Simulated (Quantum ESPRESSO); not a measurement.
## SrFeO3: parallel and opposed starts

Aim: find out which collinear order of SrFeO3 costs least.

Method: PBE with U = 4.5 eV on Fe d (ortho-atomic projectors); plane waves with GBRV 1.5 PBE potentials, no spin-orbit coupling, in Quantum ESPRESSO 7.5.

**What experiment says.**

“Neutron diffraction study of spin and charge ordering in SrFeO(3-delta)” (2012, arxiv:1207.0921) reports for SrFeO3, cubic perovskite, by single-crystal neutron diffraction (floating-zone crystal annealed at 5 kbar oxygen, 2 K): moment (ordered Fe4+ moment in helical phase I) 2.96 ± 0.012 μB.

Report form: the programs' logs are mostly left out.

## Step 1: The structure

It takes space group Pm-3m (No. 221, cubic). The conventional cell has a = 3.829 Å, b = 3.829 Å, c = 3.829 Å, α = 90.00°, β = 90.00°, γ = 90.00°. Nearest to Sr lie 12 O at 2.71 Å. Fe has 6 O at 1.91 Å nearest. Nearest to O lie 2 Fe at 1.91 Å and 4 Sr at 2.71 Å. Farther neighbours and most contacts between anions are not listed.

As a file:

```cif
data_structure
_symmetry_space_group_name_H-M 'Pm-3m'
_symmetry_Int_Tables_number 221
_cell_length_a 3.8288
_cell_length_b 3.8288
_cell_length_c 3.8288
_cell_angle_alpha 90.000
_cell_angle_beta 90.000
_cell_angle_gamma 90.000
_cell_volume 56.13
loop_
_atom_site_label
_atom_site_type_symbol
_atom_site_symmetry_multiplicity
_atom_site_Wyckoff_symbol
_atom_site_fract_x
_atom_site_fract_y
_atom_site_fract_z
_atom_site_occupancy
Sr1 Sr 1 a 0.00000 0.00000 0.00000 1
Fe1 Fe 1 b 0.50000 0.50000 0.50000 1
O1 O 3 c 0.00000 0.50000 0.50000 1
```

The cell comes from Materials Project 2023-11-01, a database of computed structures, and need not be the stable phase.

## Step 2: Run 1, typed as ferro +

The signs are those of the starting moments on the seeded atoms, the atoms that are given a moment.

File pw.in:

```
&CONTROL
  calculation = 'scf'
  prefix = 'pwscf'
  outdir = './tmp'
  pseudo_dir = './pseudo'
  disk_io = 'nowf'
/
&SYSTEM
  ibrav = 0
  celldm(1) = 8
  nat = 5
  ntyp = 3
  ecutwfc = 40
  ecutrho = 280
  nbnd = 33
  occupations = 'smearing'
  smearing = 'fd'
  degauss = 0.00367493
  nspin = 2
  starting_magnetization(1) = 0
  starting_magnetization(2) = 0.25
  starting_magnetization(3) = 0
/
&ELECTRONS
  conv_thr = 1d-08
  electron_maxstep = 150
  mixing_beta = 0.3
/
ATOMIC_SPECIES
Sr     87.6200 sr_pbe_v1.uspp.F.UPF
Fe     55.8450 fe_pbe_v1.5.uspp.F.UPF
O      15.9990 o_pbe_v1.2.uspp.F.UPF
CELL_PARAMETERS alat
   0.9044261814408    0.0000000000000    0.0000000000000
   0.0000000000000    0.9044261814408    0.0000000000000
   0.0000000000000    0.0000000000000    0.9044261814408
ATOMIC_POSITIONS crystal
Sr      0.0000000000    0.0000000000    0.0000000000
Fe      0.5000000000    0.5000000000    0.5000000000
O       0.0000000000    0.5000000000    0.5000000000
O       0.5000000000    0.0000000000    0.5000000000
O       0.5000000000    0.5000000000    0.0000000000
K_POINTS automatic
6 6 6 0 0 0
HUBBARD {ortho-atomic}
U Fe-3d 4.5000
```

Run with:

```sh
$ OMP_NUM_THREADS=1 mpirun -n 4 pw.x -nk 4 -in pw.in > pw.out
```

Run time: 5.8 s. Hardware: 4 MPI ranks of AMD EPYC 9R45, shared host; peak memory 0.44 GiB.

Spin moment in the atom's sphere by atom:

```
atom  spin moment in the atom's sphere (μB)
 Sr1                                   0.01
 Fe2                                   3.51
  O3                                   0.07
  O4                                   0.07
  O5                                   0.07
```

Read from the output:

| Property | Result |
| --- | --- |
| smearing term TS | 0.004318 eV |
| magnetization | 4.08 μB |
| absolute magnetization | 4.31 μB |
| final state | ferromagnetic |

Spin density in the ac plane at fractional y = 0.500, with atoms of Fe and O within 0.2 Å of it.

Ten even steps from '_' (-0.2 e/Å³) to '@' (8.3 e/Å³), each cell a mean:
```
____________________________
____________________________
____________________________
____________________________
____________......__________
__________..==++--..________
__________::##@@++..________
__________..++##==..________
____________..::..__________
____________________________
____________________________
____________________________
____________________________
____________________________
```
Columns run along a (3.8 Å), rows up along c (3.8 Å). Atoms in or near the plane, at fractional coordinates: Fe at (0.50, 0.50), O at (0.00, 0.50), O at (0.50, 0.00).

Valence density in the ac plane at fractional y = 0.500, with atoms of Fe and O within 0.2 Å of it. It is the smooth field of the valence electrons, not physical close to the nuclei.

Values in e/Å³, 14 rows by 14 columns, each cell a mean:
```
 0  0  0  0  1  2  5  6  4  2  1  0  0  0
 0  0  0  0  0  1  2  3  2  1  0  0  0  0
 0  0  0  0  0  1  1  1  1  0  0  0  0  0
 1  0  0  0  0  0  1  1  1  0  0  0  0  1
 2  1  1  0  0  1  3  5  3  1  0  0  1  2
 6  4  2  1  1  5 14 19 12  3  1  1  2  4
 7  5  2  1  1  8 21 20 19  5  1  1  3  6
 6  4  2  1  1  6 17 21 14  3  1  1  2  5
 3  2  1  0  1  2  6  8  5  1  0  1  1  2
 1  1  0  0  0  1  1  1  1  0  0  0  0  1
 0  0  0  0  0  0  1  1  1  0  0  0  0  0
 0  0  0  0  0  1  2  2  2  1  0  0  0  0
 0  0  0  0  1  2  4  5  4  1  0  0  0  0
 0  0  0  0  1  3  6  7  6  2  1  0  0  0
```
Columns run along a (3.8 Å), rows up along c (3.8 Å). Atoms in or near the plane, at fractional coordinates: Fe at (0.50, 0.50), O at (0.00, 0.50), O at (0.50, 0.00).

## Step 3: Run 2 (antiferro q=(0,1/2,1/2) +−)

The cell is doubled to 10 atoms to hold this order. The wavevector q is in fractions of the reciprocal vectors of the crystal's primitive cell, as the cells of these inputs are built from it; moments change sign between cells as cos(2π q·R).

File pw.in:

```
&CONTROL
  calculation = 'scf'
  prefix = 'pwscf'
  outdir = './tmp'
  pseudo_dir = './pseudo'
  disk_io = 'nowf'
/
&SYSTEM
  ibrav = 0
  celldm(1) = 8
  nat = 10
  ntyp = 4
  ecutwfc = 40
  ecutrho = 280
  nbnd = 58
  occupations = 'smearing'
  smearing = 'fd'
  degauss = 0.00367493
  nspin = 2
  starting_magnetization(1) = 0
  starting_magnetization(2) = 0.25
  starting_magnetization(3) = -0.25
  starting_magnetization(4) = 0
/
&ELECTRONS
  conv_thr = 2d-08
  electron_maxstep = 150
  mixing_beta = 0.3
/
ATOMIC_SPECIES
Sr     87.6200 sr_pbe_v1.uspp.F.UPF
Fe1    55.8450 fe_pbe_v1.5.uspp.F.UPF
Fe2    55.8450 fe_pbe_v1.5.uspp.F.UPF
O      15.9990 o_pbe_v1.2.uspp.F.UPF
CELL_PARAMETERS alat
   0.9044261814408    0.0000000000000    0.0000000000000
   0.0000000000000    1.8088523628816    0.0000000000000
   0.0000000000000    0.9044261814408    0.9044261814408
ATOMIC_POSITIONS crystal
Sr      0.0000000000    0.0000000000    0.0000000000
Sr      0.0000000000    0.5000000000    0.0000000000
Fe1     0.5000000000    0.0000000000    0.5000000000
Fe2     0.5000000000    0.5000000000    0.5000000000
O       0.0000000000    0.0000000000    0.5000000000
O       0.0000000000    0.5000000000    0.5000000000
O       0.5000000000    0.7500000000    0.5000000000
O       0.5000000000    0.2500000000    0.5000000000
O       0.5000000000    0.2500000000    0.0000000000
O       0.5000000000    0.7500000000    0.0000000000
K_POINTS automatic
6 3 6 0 0 0
HUBBARD {ortho-atomic}
U Fe1-3d 4.5000
U Fe2-3d 4.5000
```

Run time: 29 s. Hardware: 4 MPI ranks; peak memory 0.87 GiB.

Spin moment in the atom's sphere by atom:

```
atom  spin moment in the atom's sphere (μB)
 Sr1                                   0.00
 Sr2                                   0.00
 Fe3                                   3.42
 Fe4                                  -3.42
  O5                                   0.05
  O6                                  -0.05
  O7                                   0.00
  O8                                   0.00
  O9                                   0.00
 O10                                   0.00
```

Numbers from this step:

```yaml
smearing_term_ts: 0.02708 eV
magnetization: 0 μB
absolute_magnetization: 7.961 μB
final_state: antiferromagnetic
```

Spin density in the ac plane at fractional y = 0.000, with atoms of Sr and Fe and O within 0.2 Å of it.

Ten even steps from '_' (-0.2 e/Å³) to '@' (8.0 e/Å³), each cell a mean:
```
____________________________
____________________________
____________________________
____________________________
____________________________
____________________________
____________________________
__________..::--::__________
__________::**%%++..________
__________::##@@++..________
__________..--++--__________
____________....____________
____________________________
____________________________
____________________________
____________________________
____________________________
____________________________
____________________________
```
Columns run along a (3.8 Å), rows up along c (5.4 Å). Atoms in or near the plane, at fractional coordinates: Sr at (0.00, 0.00), Fe at (0.50, 0.50), O at (0.00, 0.50).

Valence density in the ac plane at fractional y = 0.000, with atoms of Sr and Fe and O within 0.2 Å of it. It is the smooth field of the valence electrons, not physical close to the nuclei.

Ten steps, logarithmic in the rise over the least value, from '0' (-2 e/Å³) to '9' (22 e/Å³), each cell a mean:
```
46654444445565
66554444444566
55544444444555
55444444444445
44444444444444
44444444444444
55544555554455
66555678755556
77655799965567
77655899975567
76555689865566
55545566654555
55444455544445
44444444444444
44444444444444
55544444444455
66554444444556
56654444445566
05654444445565
```
Columns run along a (3.8 Å), rows up along c (5.4 Å). Atoms in or near the plane, at fractional coordinates: Sr at (0.00, 0.00), Fe at (0.50, 0.50), O at (0.00, 0.50).

## Step 4: Run 3, typed as antiferro q=(0,0,1/2) +−

This order needs a doubled cell of 10 atoms.

File pw.in:

```
&CONTROL
  calculation = 'scf'
  prefix = 'pwscf'
  outdir = './tmp'
  pseudo_dir = './pseudo'
  disk_io = 'nowf'
/
&SYSTEM
  ibrav = 0
  celldm(1) = 8
  nat = 10
  ntyp = 4
  ecutwfc = 40
  ecutrho = 280
  nbnd = 58
  occupations = 'smearing'
  smearing = 'fd'
  degauss = 0.00367493
  nspin = 2
  starting_magnetization(1) = 0
  starting_magnetization(2) = 0.25
  starting_magnetization(3) = -0.25
  starting_magnetization(4) = 0
/
&ELECTRONS
  conv_thr = 2d-08
  electron_maxstep = 150
  mixing_beta = 0.3
/
ATOMIC_SPECIES
Sr     87.6200 sr_pbe_v1.uspp.F.UPF
Fe1    55.8450 fe_pbe_v1.5.uspp.F.UPF
Fe2    55.8450 fe_pbe_v1.5.uspp.F.UPF
O      15.9990 o_pbe_v1.2.uspp.F.UPF
CELL_PARAMETERS alat
   0.9044261814408    0.0000000000000    0.0000000000000
   0.0000000000000    0.9044261814408    0.0000000000000
   0.0000000000000    0.0000000000000    1.8088523628816
ATOMIC_POSITIONS crystal
Sr      0.0000000000    0.0000000000    0.0000000000
Sr      0.0000000000    0.0000000000    0.5000000000
Fe1     0.5000000000    0.5000000000    0.2500000000
Fe2     0.5000000000    0.5000000000    0.7500000000
O       0.0000000000    0.5000000000    0.2500000000
O       0.0000000000    0.5000000000    0.7500000000
O       0.5000000000    0.0000000000    0.2500000000
O       0.5000000000    0.0000000000    0.7500000000
O       0.5000000000    0.5000000000    0.0000000000
O       0.5000000000    0.5000000000    0.5000000000
K_POINTS automatic
6 6 3 0 0 0
HUBBARD {ortho-atomic}
U Fe1-3d 4.5000
U Fe2-3d 4.5000
```

Wall time 22 s (4 MPI ranks); peak memory 0.83 GiB; 86 s of CPU time.

Spin moment in the atom's sphere by atom:

```
atom  spin moment in the atom's sphere (μB)
 Sr1                                   0.00
 Sr2                                   0.00
 Fe3                                   3.45
 Fe4                                  -3.45
  O5                                   0.06
  O6                                  -0.06
  O7                                   0.06
  O8                                  -0.06
  O9                                   0.00
 O10                                   0.00
```

Read from the output:

```yaml
smearing_term_ts: 0.01811 eV
magnetization: 0 μB
absolute_magnetization: 8.255 μB
final_state: antiferromagnetic
```

## Step 5: Run 4, typed as antiferro q=(1/2,1/2,1/2) +−

The cell is doubled to 10 atoms to hold this order.

File pw.in:

```
&CONTROL
  calculation = 'scf'
  prefix = 'pwscf'
  outdir = './tmp'
  pseudo_dir = './pseudo'
  disk_io = 'nowf'
/
&SYSTEM
  ibrav = 0
  celldm(1) = 8
  nat = 10
  ntyp = 4
  ecutwfc = 40
  ecutrho = 280
  nbnd = 58
  occupations = 'smearing'
  smearing = 'fd'
  degauss = 0.00367493
  nspin = 2
  starting_magnetization(1) = 0
  starting_magnetization(2) = 0.25
  starting_magnetization(3) = -0.25
  starting_magnetization(4) = 0
/
&ELECTRONS
  conv_thr = 2d-08
  electron_maxstep = 150
  mixing_beta = 0.3
/
ATOMIC_SPECIES
Sr     87.6200 sr_pbe_v1.uspp.F.UPF
Fe1    55.8450 fe_pbe_v1.5.uspp.F.UPF
Fe2    55.8450 fe_pbe_v1.5.uspp.F.UPF
O      15.9990 o_pbe_v1.2.uspp.F.UPF
CELL_PARAMETERS alat
   1.8088523628816    0.0000000000000    0.0000000000000
   0.9044261814408    0.9044261814408    0.0000000000000
   0.9044261814408    0.0000000000000    0.9044261814408
ATOMIC_POSITIONS crystal
Sr      0.0000000000    0.0000000000    0.0000000000
Sr      0.5000000000    0.0000000000    0.0000000000
Fe1     0.7500000000    0.5000000000    0.5000000000
Fe2     0.2500000000    0.5000000000    0.5000000000
O       0.5000000000    0.5000000000    0.5000000000
O       0.0000000000    0.5000000000    0.5000000000
O       0.0000000000    0.0000000000    0.5000000000
O       0.5000000000    0.0000000000    0.5000000000
O       0.0000000000    0.5000000000    0.0000000000
O       0.5000000000    0.5000000000    0.0000000000
K_POINTS automatic
3 6 6 0 0 0
HUBBARD {ortho-atomic}
U Fe1-3d 4.5000
U Fe2-3d 4.5000
```

It took 19 s on 4 MPI ranks; peak memory 0.81 GiB; 75 s of CPU time.

Read from the output:

```yaml
smearing_term_ts: 0.01955 eV
magnetization: 0 μB
absolute_magnetization: 7.604 μB
final_state: antiferromagnetic
largest_moment: 3.381 μB
```

## Step 6: Run 5 (no spin polarisation)

File pw.in:

```
&CONTROL
  calculation = 'scf'
  prefix = 'pwscf'
  outdir = './tmp'
  pseudo_dir = './pseudo'
  disk_io = 'nowf'
/
&SYSTEM
  ibrav = 0
  celldm(1) = 8
  nat = 5
  ntyp = 3
  ecutwfc = 40
  ecutrho = 280
  nbnd = 31
  occupations = 'smearing'
  smearing = 'fd'
  degauss = 0.00367493
/
&ELECTRONS
  conv_thr = 1d-08
  electron_maxstep = 150
  mixing_beta = 0.3
/
ATOMIC_SPECIES
Sr     87.6200 sr_pbe_v1.uspp.F.UPF
Fe     55.8450 fe_pbe_v1.5.uspp.F.UPF
O      15.9990 o_pbe_v1.2.uspp.F.UPF
CELL_PARAMETERS alat
   0.9044261814408    0.0000000000000    0.0000000000000
   0.0000000000000    0.9044261814408    0.0000000000000
   0.0000000000000    0.0000000000000    0.9044261814408
ATOMIC_POSITIONS crystal
Sr      0.0000000000    0.0000000000    0.0000000000
Fe      0.5000000000    0.5000000000    0.5000000000
O       0.0000000000    0.5000000000    0.5000000000
O       0.5000000000    0.0000000000    0.5000000000
O       0.5000000000    0.5000000000    0.0000000000
K_POINTS automatic
6 6 6 0 0 0
HUBBARD {ortho-atomic}
U Fe-3d 4.5000
```

Run time: 3.6 s. Hardware: 4 MPI ranks; peak memory 0.4 GiB.

This step gave:

```yaml
smearing_term_ts: 0.07962 eV
final_state: non-magnetic (no spin polarisation)
```

## Step 7: Ranking

An order is kept where moments of 0.15 μB or more survive with the typed signs; meshes match where a doubled cell samples the same k points as the first cell.

Orders:

```
                       start        final state  typed order kept  energy over the lowest (meV a seeded atom)  largest site moment (μB)  net moment (μB a cell of the first run)  mesh matched  CPU time (s)
                     ferro +      ferromagnetic               yes                                           0                     3.505                                     4.08           yes         21.39
  antiferro q=(0,1/2,1/2) +-  antiferromagnetic               yes                                       198.2                     3.425                                        0           yes           116
    antiferro q=(0,0,1/2) +-  antiferromagnetic               yes                                       93.63                     3.453                                        0           yes         86.33
antiferro q=(1/2,1/2,1/2) +-  antiferromagnetic               yes                                       337.9                     3.381                                        0           yes          75.4
        no spin polarisation       non-magnetic                 -                                        2626                         0                                        0           yes         13.53
```

## Step 8: Occupations of the corrected shells in the lowest state

Occupations of the Hubbard shells:

```
block  type  shell  spin  electrons             occupation numbers
    2    Fe     3d    up      4.755  0.882 0.882 0.997 0.997 0.997
    2    Fe     3d  down     0.9622  0.144 0.144 0.144 0.266 0.266
```

## Step 9: Results

```json
{"lowest state found": "ferromagnetic (from ferro +)", "largest site moment": "3.51 μB", "next state with moments": "antiferromagnetic, 93.6 meV a seeded atom higher", "state without moments (under the same U)": "2626 meV a seeded atom higher"}
```

What this shows: Under a U the spinless run pays the Hubbard penalty of a partly filled shell, so its energy overstates what forming the moments gains. This is the lowest of 5 collinear or spinless starts, no proof of the ground state. A computed site moment is spin alone and hangs on the region that is counted: the program's spheres do not touch and miss the tail of the moment. Measured moments hold any orbital part as well, and belong to the order of the sample, which need not be the order of this run. In another run degenerate orbitals of a corrected shell are partly filled, so under the U its energy may be too high.

Comparison with the measured values:

```
        quantity  measured   in the sphere  projected shell
moment (Fe) (μB)      2.96  3.51 (+18.4 %)   3.79 (+28.1 %)
```

Measured values from arxiv:1207.0921 (2012).

**Verdict.** For the moment, of the levels listed nearest comes in the sphere (+18.4 %) and farthest projected shell (+28.1 %). No cell relaxation is part of this session.

[Logs and program files are shortened in this print: banners, set-up blocks, solver, clock and traceback lines can be left out without a mark of their own.]

[Logs are printed without paths, hosts, clocks, repeated set-up lines and the standing remarks that a program may print on its own settings, such as how far it seeks lower states.]

[Hosts, paths, dates, database ids (printed as entryN), source tags and the programs' standing remarks are cut or masked in the printed files.]

[Where a cell is said to come from a database of computed structures, the database is the Materials Project.]
